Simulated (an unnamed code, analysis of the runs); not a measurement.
## 4,4'-bipyridine, between Au (111) faces with adatoms

Wanted: the relaxed junction, T(E), conductance and thermopower.

The experiment to be reproduced. Break junctions of 4,4'-bipyridine on gold show two conductance states, at 1.6 × 10⁻⁴ and 6 × 10⁻⁴ G0 (Quek et al., Nat. Nanotechnol. (2009), arXiv:0901.1139).

Main program and level: unnamed code; DFT PBE, plane waves, PAW; relaxation of a junction, electrodes held but for their tips, in the first sound run; inputs show where later runs differ.

Report form: the programs' logs are mostly left out.

## (1) Starting point

The cell holds 94 atoms: 74 Au, 2 N, 10 C and 8 H. Cell: a = 8.825 Å, b = 8.825 Å, c = 32.818 Å, α = 90.0°, β = 90.0°, γ = 60.0°. Electrodes: Au (111) 3x3 face with an adatom; the apex atoms were set 11.538 Å apart; the free molecule is c1cc(-c2ccncc2)ccn1. Regions: lower lead, 37 atoms (37 Au); bridge, 20 atoms (2 N, 10 C and 8 H); upper lead, 37 atoms (37 Au). The structure is stacked along c, and the current runs across the ab planes.

## (2) Relaxing the junction

The bridge and the electrodes' tips relax, while 72 atoms stay at the lead's spacing, so that the ends still repeat as a lead.

The input, input.yaml:

```yaml
crystal:
  lattice:
    - [8.8246926292, 0.0, 0.0]
    - [4.4123463146, 7.6424079975, 0.0]
    - [0.0, 0.0, 32.8176030935]
  atoms:
    - { symbol: Au, position: [0.722222222, 0.722222222, 0.0] }
    - { symbol: Au, position: [0.722222222, 0.055555556, 0.0] }
    - { symbol: Au, position: [0.722222222, 0.388888889, 0.0] }
    - { symbol: Au, position: [0.055555556, 0.722222222, 0.0] }
    - { symbol: Au, position: [0.055555556, 0.055555556, 0.0] }
    - { symbol: Au, position: [0.055555556, 0.388888889, 0.0] }
    - { symbol: Au, position: [0.388888889, 0.722222222, 0.0] }
    - { symbol: Au, position: [0.388888889, 0.055555556, 0.0] }
    - { symbol: Au, position: [0.388888889, 0.388888889, 0.0] }
    - { symbol: Au, position: [0.833333333, 0.833333333, 0.073185635] }
    - { symbol: Au, position: [0.833333333, 0.166666667, 0.073185635] }
    - { symbol: Au, position: [0.833333333, 0.5, 0.073185635] }
    - { symbol: Au, position: [0.166666667, 0.833333333, 0.073185635] }
    - { symbol: Au, position: [0.166666667, 0.166666667, 0.073185635] }
    - { symbol: Au, position: [0.166666667, 0.5, 0.073185635] }
    - { symbol: Au, position: [0.5, 0.833333333, 0.073185635] }
    - { symbol: Au, position: [0.5, 0.166666667, 0.073185635] }
    - { symbol: Au, position: [0.5, 0.5, 0.073185635] }
    - { symbol: Au, position: [0.944444444, 0.944444444, 0.14637127] }
    - { symbol: Au, position: [0.944444444, 0.277777778, 0.14637127] }
    - { symbol: Au, position: [0.944444444, 0.611111111, 0.14637127] }
    - { symbol: Au, position: [0.277777778, 0.944444444, 0.14637127] }
    - { symbol: Au, position: [0.277777778, 0.277777778, 0.14637127] }
    - { symbol: Au, position: [0.277777778, 0.611111111, 0.14637127] }
    - { symbol: Au, position: [0.611111111, 0.944444444, 0.14637127] }
    - { symbol: Au, position: [0.611111111, 0.277777778, 0.14637127] }
    - { symbol: Au, position: [0.611111111, 0.611111111, 0.14637127] }
    - { symbol: Au, position: [0.055555556, 0.055555556, 0.219556905] }
    - { symbol: Au, position: [0.055555556, 0.388888889, 0.219556905] }
    - { symbol: Au, position: [0.055555556, 0.722222222, 0.219556905] }
[... 7 lines left out ...]
    - { symbol: "N", position: [0.500000661, 0.499997952, 0.355110763] }
    - { symbol: C, position: [0.350070824, 0.56862764, 0.376711769] }
    - { symbol: C, position: [0.343456455, 0.571436543, 0.418929633] }
    - { symbol: C, position: [0.500001497, 0.499995894, 0.441003037] }
    - { symbol: C, position: [0.656546092, 0.428555989, 0.418929472] }
    - { symbol: C, position: [0.649930785, 0.431367015, 0.376711614] }
    - { symbol: C, position: [0.500001848, 0.499995996, 0.48581133] }
    - { symbol: C, position: [0.585106346, 0.571436611, 0.507884703] }
    - { symbol: C, position: [0.581300989, 0.568627721, 0.550102567] }
    - { symbol: "N", position: [0.500001045, 0.499997989, 0.571703602] }
    - { symbol: C, position: [0.418701791, 0.431366989, 0.550102785] }
    - { symbol: C, position: [0.414897217, 0.428556084, 0.507884927] }
    - { symbol: H, position: [0.231054721, 0.62353869, 0.358655431] }
    - { symbol: H, position: [0.21757933, 0.630255364, 0.434198367] }
    - { symbol: H, position: [0.782423514, 0.36973672, 0.434198033] }
    - { symbol: H, position: [0.768946576, 0.376457217, 0.358655125] }
    - { symbol: H, position: [0.652164829, 0.630255221, 0.492615992] }
    - { symbol: H, position: [0.645406145, 0.623538714, 0.568158886] }
    - { symbol: H, position: [0.354596138, 0.376457025, 0.568159329] }
    - { symbol: H, position: [0.347839007, 0.369736769, 0.4926164] }
[... 29 lines left out ...]
    - { symbol: Au, position: [0.611111111, 0.944444444, 0.926814365] }
    - { symbol: Au, position: [0.611111111, 0.277777778, 0.926814365] }
    - { symbol: Au, position: [0.944444444, 0.611111111, 0.926814365] }
    - { symbol: Au, position: [0.944444444, 0.944444444, 0.926814365] }
    - { symbol: Au, position: [0.944444444, 0.277777778, 0.926814365] }
    - { symbol: Au, position: [0.277777778, 0.611111111, 0.926814365] }
    - { symbol: Au, position: [0.277777778, 0.944444444, 0.926814365] }
    - { symbol: Au, position: [0.277777778, 0.277777778, 0.926814365] }
kpoints:
  mp_grid: { grid: [2, 2, 1] }
scf:
  occupations: { method: fermi_dirac, width: 0.1 }
hamiltonian:
  xc: pbe
relax:
  constraints:
    - { sites: [0, 1, 2, 3, 4, 5, 6, 7, 8, 9, 10, 11, 12, 13, 14, 15, 16, 17, 18, 19, 20, 21, 22, 23, 24, 25, 26, 27, 28, 29, 30, 31, 32, 33, 34, 35, 58, 59, 60, 61, 62, 63, 64, 65, 66, 67, 68, 69, 70, 71, 72, 73, 74, 75, 76, 77, 78, 79, 80, 81, 82, 83, 84, 85, 86, 87, 88, 89, 90, 91, 92, 93] }
  f_tol: 0.05
  max_steps: 35
```

The run is started by

```bash
$ dft run input.yaml --threads 16 --pin off --max-ram 61440MiB --backend cuda --events-out ev --progress --plain --runs-dir out
```

Wall time 13 s (1 × NVIDIA GB200 with 16 threads of Arm Neoverse V2, shared host); peak memory 1.9 GiB; 33 s of CPU time.

Relaxation path:

| step | energy less that of the first step (eV) | largest force component (eV/Å) |
| --- | --- | --- |
| 1 | 0.0000 | 0.3724 |
| 2 | -0.0545 | 0.2647 |
| 3 | -0.0869 | 0.1369 |
| 4 | -0.1085 | 0.1542 |
| 5 | -0.1181 | 0.1372 |
| 6 | -0.1312 | 0.0548 |
| 7 | -0.1351 | 0.0445 |

The atoms that moved most (Å):

| atom | dx | dy | dz | length |
| --- | --- | --- | --- | --- |
| H57 | -0.215 | 0.513 | 0.048 | 0.558 |
| H51 | -0.215 | -0.513 | -0.048 | 0.558 |
| H52 | 0.179 | 0.513 | -0.040 | 0.545 |
| H54 | 0.179 | -0.513 | 0.040 | 0.545 |
| H56 | -0.208 | 0.485 | 0.031 | 0.528 |
| H50 | -0.208 | -0.485 | -0.031 | 0.528 |
| H53 | 0.181 | 0.485 | -0.023 | 0.518 |
| H55 | 0.181 | -0.485 | 0.023 | 0.518 |

Numbers from this step:

* energy at zero smearing: -976445.2035 eV

The largest force component on a free atom ends at 0.044 eV/Å, under the limit of 0.05. The apex atoms end 11.58 Å apart, and their nearest bridge atoms lie at 2.20 Å (Au–N) and 2.20 Å (Au–N).

## (3) Transmission

This step: DFT PBE, plane waves, PAW; transmission of a junction between electrodes (unnamed code).

The cell is now read as a scatterer between two semi-infinite leads, named by two sites one period apart. The scattering states in its self-consistent potential are matched to the leads' states at each energy. A mesh across the current samples the surface zone of the faces.

The input, input.yaml:

```yaml
crystal:
  lattice:
    - [8.8246926292, 0.0, 0.0]
    - [4.4123463146, 7.6424079975, 0.0]
    - [0.0, 0.0, 32.8176030935]
  atoms:
    - { symbol: Au, position: [0.722222222, 0.722222222, 1.2e-09] }
    - { symbol: Au, position: [0.722222222, 0.055555556, 1.2e-09] }
    - { symbol: Au, position: [0.722222222, 0.388888889, 1.2e-09] }
    - { symbol: Au, position: [0.055555556, 0.722222222, 1.2e-09] }
    - { symbol: Au, position: [0.0555555555, 0.055555556, 1.2e-09] }
    - { symbol: Au, position: [0.0555555555, 0.388888889, 1.2e-09] }
    - { symbol: Au, position: [0.388888889, 0.722222222, 1.2e-09] }
    - { symbol: Au, position: [0.3888888885, 0.055555556, 1.2e-09] }
    - { symbol: Au, position: [0.388888889, 0.388888889, 1.2e-09] }
    - { symbol: Au, position: [0.8333333335, 0.833333333, 0.0731856362] }
    - { symbol: Au, position: [0.833333333, 0.166666667, 0.0731856362] }
    - { symbol: Au, position: [0.833333333, 0.5, 0.0731856362] }
    - { symbol: Au, position: [0.166666667, 0.833333333, 0.0731856362] }
    - { symbol: Au, position: [0.1666666665, 0.166666667, 0.0731856362] }
    - { symbol: Au, position: [0.166666667, 0.5, 0.0731856362] }
    - { symbol: Au, position: [0.5, 0.833333333, 0.0731856362] }
    - { symbol: Au, position: [0.5, 0.166666667, 0.0731856362] }
    - { symbol: Au, position: [0.5, 0.5, 0.0731856362] }
    - { symbol: Au, position: [0.9444444445, 0.944444444, 0.1463712712] }
    - { symbol: Au, position: [0.944444444, 0.277777778, 0.1463712712] }
    - { symbol: Au, position: [0.9444444445, 0.611111111, 0.1463712712] }
    - { symbol: Au, position: [0.277777778, 0.944444444, 0.1463712712] }
    - { symbol: Au, position: [0.277777778, 0.277777778, 0.1463712712] }
    - { symbol: Au, position: [0.277777778, 0.611111111, 0.1463712712] }
    - { symbol: Au, position: [0.6111111115, 0.944444444, 0.1463712712] }
    - { symbol: Au, position: [0.611111111, 0.277777778, 0.1463712712] }
    - { symbol: Au, position: [0.611111111, 0.611111111, 0.1463712712] }
    - { symbol: Au, position: [0.0555555555, 0.055555556, 0.2195569062] }
    - { symbol: Au, position: [0.0555555555, 0.388888889, 0.2195569062] }
    - { symbol: Au, position: [0.055555556, 0.722222222, 0.2195569062] }
[... 7 lines left out ...]
    - { symbol: "N", position: [0.4984675245, 0.5002411892, 0.3540241612] }
    - { symbol: C, position: [0.3544457123, 0.5321400255, 0.375610979] }
    - { symbol: C, position: [0.3495799838, 0.5321952266, 0.4178573052] }
    - { symbol: C, position: [0.4979349971, 0.4999905237, 0.4410288692] }
    - { symbol: C, position: [0.6466163018, 0.4677383227, 0.4180012493] }
    - { symbol: C, position: [0.6422809718, 0.4680577342, 0.3757617159] }
    - { symbol: C, position: [0.4979255208, 0.5000094763, 0.4857854983] }
    - { symbol: C, position: [0.6143546244, 0.5322616773, 0.5088131182] }
    - { symbol: C, position: [0.610338706, 0.5319422658, 0.5510526515] }
    - { symbol: "N", position: [0.4987087138, 0.4997588108, 0.5727902063] }
    - { symbol: C, position: [0.3865857378, 0.4678599745, 0.5512033884] }
    - { symbol: C, position: [0.3817752104, 0.4678047734, 0.5089570622] }
    - { symbol: H, position: [0.2392348532, 0.5601107818, 0.357715207] }
    - { symbol: H, position: [0.2268358854, 0.5631018941, 0.4327283577] }
    - { symbol: H, position: [0.7691393508, 0.4368458476, 0.4329772816] }
    - { symbol: H, position: [0.7577562361, 0.4399374625, 0.357951856] }
    - { symbol: H, position: [0.7059851984, 0.5631541524, 0.4938370858] }
    - { symbol: H, position: [0.6976936986, 0.5600625375, 0.5688625114] }
    - { symbol: H, position: [0.299345635, 0.4398892182, 0.5690991605] }
    - { symbol: H, position: [0.2899377795, 0.4368981059, 0.4940860098] }
[... 29 lines left out ...]
    - { symbol: Au, position: [0.6111111115, 0.944444444, 0.9268143662] }
    - { symbol: Au, position: [0.611111111, 0.277777778, 0.9268143662] }
    - { symbol: Au, position: [0.9444444445, 0.611111111, 0.9268143662] }
    - { symbol: Au, position: [0.9444444445, 0.944444444, 0.9268143662] }
    - { symbol: Au, position: [0.944444444, 0.277777778, 0.9268143662] }
    - { symbol: Au, position: [0.277777778, 0.611111111, 0.9268143662] }
    - { symbol: Au, position: [0.277777778, 0.944444444, 0.9268143662] }
    - { symbol: Au, position: [0.277777778, 0.277777778, 0.9268143662] }
kpoints:
  mp_grid: { grid: [4, 4, 1] }
scf:
  occupations: { method: fermi_dirac, width: 0.1 }
hamiltonian:
  xc: pbe
output:
  transmission:
    leads: [[85, 0]]
    e_range: [-1.54, 1.54]
    de: 0.035
    kmesh: [6, 6]
  dos: { projected: true, e_range: [-5, 4] }
  write_potential: true
  write_density: true
  volumetric_format: npy
  elf: true
```

Wall time 8.2 min (1 × NVIDIA GB200 with 16 threads); peak memory 37 GiB; 83 min of CPU time.

Numbers from this step:

* energy at zero smearing: -976447.4578 eV
* transmission at the energy nearest the Fermi level, one spin: 0.01486
* step of the lead's Hamiltonian: 22.9 meV
* conductance of the junction: 0.01965 G₀
* conductance of the bulk lead, a 3×3 cell, mean over the mesh: 7.243 G₀
* channels of the bulk lead, one spin, mean over the mesh: 7.25

Transmission, one spin against energy, zero at the Fermi level:

| energy (eV) | transmission, one spin |
| --- | --- |
| -1.54 | 0.0145 |
| -1.47 | 8.4e-4 |
| -1.36 | 7.3e-4 |
| -1.29 | 6.9e-4 |
| -1.19 | 6.7e-4 |
| -1.12 | 6.7e-4 |
| -1.05 | 6.9e-4 |
| -0.94 | 7.2e-4 |
| -0.88 | 7.5e-4 |
| -0.81 | 8.0e-4 |
| -0.70 | 8.9e-4 |
| -0.63 | 1.0e-3 |
| -0.53 | 0.00128 |
| -0.46 | 0.00157 |
| -0.39 | 0.00180 |
| -0.28 | 0.00265 |
| -0.21 | 0.00360 |
| -0.14 | 0.00579 |
| -0.04 | 0.0108 |
| 0.00 | 0.0149 |
| 0.04 | 0.0220 |
| 0.14 | 0.161 |
| 0.21 | 0.807 |
| 0.28 | 0.0924 |
| 0.39 | 0.0207 |
| 0.46 | 0.0120 |
| 0.53 | 0.00782 |
| 0.63 | 0.00524 |
| 0.70 | 0.00437 |
| 0.81 | 0.00354 |
| 0.88 | 0.00326 |
| 0.94 | 0.00310 |
| 1.05 | 0.00303 |
| 1.12 | 0.00309 |
| 1.19 | 0.00321 |
| 1.29 | 0.00396 |
| 1.36 | 0.00465 |
| 1.47 | 0.00581 |
| 1.54 | 0.00707 |

Open channels of the lead, one spin against energy, zero at the Fermi level:

| energy (eV) | open channels of the lead, one spin |
| --- | --- |
| -1.54 | 4.86 |
| -1.44 | 4.69 |
| -1.33 | 5.19 |
| -1.23 | 5.53 |
| -1.12 | 5.53 |
| -1.01 | 6.03 |
| -0.91 | 6.03 |
| -0.81 | 6.03 |
| -0.70 | 6.03 |
| -0.59 | 6.08 |
| -0.49 | 6.42 |
| -0.39 | 6.42 |
| -0.28 | 7.19 |
| -0.17 | 7.25 |
| -0.07 | 7.25 |
| 0.00 | 7.25 |
| 0.07 | 7.25 |
| 0.17 | 7.25 |
| 0.28 | 7.25 |
| 0.39 | 7.25 |
| 0.49 | 7.25 |
| 0.59 | 7.75 |
| 0.70 | 7.92 |
| 0.81 | 7.92 |
| 0.91 | 7.92 |
| 1.01 | 7.92 |
| 1.12 | 7.92 |
| 1.23 | 7.83 |
| 1.33 | 7.5 |
| 1.44 | 7.83 |
| 1.54 | 7.83 |

Transmission over wavevector across the current, first component and second component. At 0.0000 eV from the Fermi level, one spin.

Ten even steps from '0' (1.35 × 1e-2) to '9' (1.67 × 1e-2):
```
907660
906351
105850
915360
906670
107070
```
Columns: wavevector across the current, first component (fraction of b1) from -0.5 to 0.333; rows upwards: second component (fraction of b2) from -0.5 to 0.333.

The planar mean of the electrostatic potential energy, less the Fermi level oscillates, so the rows of the table below give means over windows of 2.33 Å about each position, cut where the curve ends. Its maxima inside the range that stand out by 2 % of the span (Å: eV): 1.3: 0.671, 3.5: 0.726, 6.1: 0.710, 8.6: 3.12, 10.6: 3.84, 13.0: 2.39, 15.2: 2.54, 17.5: 2.30, 19.7: 3.81, 21.7: 3.13, 24.4: 0.934, 26.8: 0.925, 29.2: 0.886, 31.7: 0.896. Its minima: 2.3: -16.1, 4.8: -16.2, 7.1: -16.0, 9.3: 2.45, 12.1: 0.536, 14.0: 0.212, 16.5: 0.219, 18.2: 0.506, 21.0: 2.43, 23.3: -15.7, 25.5: -16.1, 28.1: -15.8, 30.3: -16.1.

Planar mean of the electrostatic potential energy, less the Fermi level against z; means over each step:

| z (Å) | planar mean of the electrostatic potential energy, less the Fermi level (eV) |
| --- | --- |
| 1.17 | -7.58 |
| 3.50 | -7.62 |
| 5.83 | -7.56 |
| 8.16 | -4.02 |
| 10.48 | 2.97 |
| 12.82 | 1.11 |
| 15.14 | 1.40 |
| 17.48 | 1.05 |
| 19.80 | 2.89 |
| 22.13 | -3.12 |
| 24.46 | -7.53 |
| 26.80 | -7.58 |
| 29.12 | -7.61 |
| 31.45 | -7.63 |

By hand: the program gives 2.2577 × 10^12 S/m² over the cell's cross-section of 67.44 Å² = 6.744 × 10^-19 m², so one cell conducts 1.523 × 10^-6 S. Divided by G0 = 2e²/h = 7.748 × 10^-5 S this is 0.0197 G0, a resistance of 657 kΩ.

The conductance is 0.0197 G₀; the transmission at the nearest energy alone would give 0.0149 G₀, so T(E) varies within the thermal window. The value hangs on where a semilocal functional puts the molecule's levels, which is known only roughly. The lead's Hamiltonian steps by 22.9 meV, which the program lets pass, though it counts in the error estimate. The largest term of the program's error estimate is 86 %, from the steps of its leads' Hamiltonians or their offsets.

## (4) Landauer integrals

This step: Landauer integrals over the computed T(E), interpolated linearly between its energies (analysis of the runs above).

Conductance and thermopower are moments of T(E) over the thermal window; sliding the window along E stands for a gate that leaves T(E) rigid.

Numbers from this step:

- conductance at 300 K, interpolated from T(E): 0.02023 G₀
- thermopower at 300 K: -127.0 μV/K
- Lorenz number over L0: 1.817

T(E) held rigid; rough near sharp steps of T(E). Conductance at 300 K against shift of the leads' level:

| shift of the leads' level (eV) | conductance at 300 K (G₀) |
| --- | --- |
| -0.450 | 0.00158 |
| -0.350 | 0.00207 |
| -0.300 | 0.00250 |
| -0.200 | 0.00411 |
| -0.150 | 0.00560 |
| -0.050 | 0.0114 |
| 0.000 | 0.0202 |
| 0.100 | 0.124 |
| 0.200 | 0.463 |
| 0.250 | 0.308 |
| 0.350 | 0.0473 |
| 0.400 | 0.0231 |
| 0.500 | 0.00975 |
| 0.550 | 0.00738 |
| 0.650 | 0.00509 |
| 0.750 | 0.00396 |
| 0.800 | 0.00361 |
| 0.900 | 0.00322 |
| 0.950 | 0.00312 |
| 1.050 | 0.00305 |
| 1.100 | 0.00309 |
| 1.200 | 0.00332 |

T(E) held rigid; rough near sharp steps of T(E). Table of thermopower at 300 K by shift of the leads' level:

shift of the leads' level (eV), thermopower at 300 K (μV/K) and a bar from the least value:
```
   -0.450        -18 #############
   -0.350        -26 #############
   -0.300        -31 ############
   -0.200        -44 ###########
   -0.150        -48 ##########
   -0.050        -85 #######
    0.000       -127 ##
    0.100       -150 
    0.200          1 ###############
    0.250         89 ########################
    0.350        147 ##############################
    0.400        109 ##########################
    0.500         52 ####################
    0.550         38 ###################
    0.650         22 #################
    0.750         15 #################
    0.800         12 ################
    0.900          6 ################
    0.950          4 ################
    1.050         -1 ###############
    1.100         -3 ###############
    1.200        -10 ##############
```

(Part 1 of 2 ends here.)

[Logs are printed without paths, hosts, clocks, repeated set-up lines and the standing remarks that a program may print on its own settings, such as how far it seeks lower states.]

[Hosts, paths, dates, database ids (printed as entryN), source tags and the programs' standing remarks are cut or masked in the printed files.]
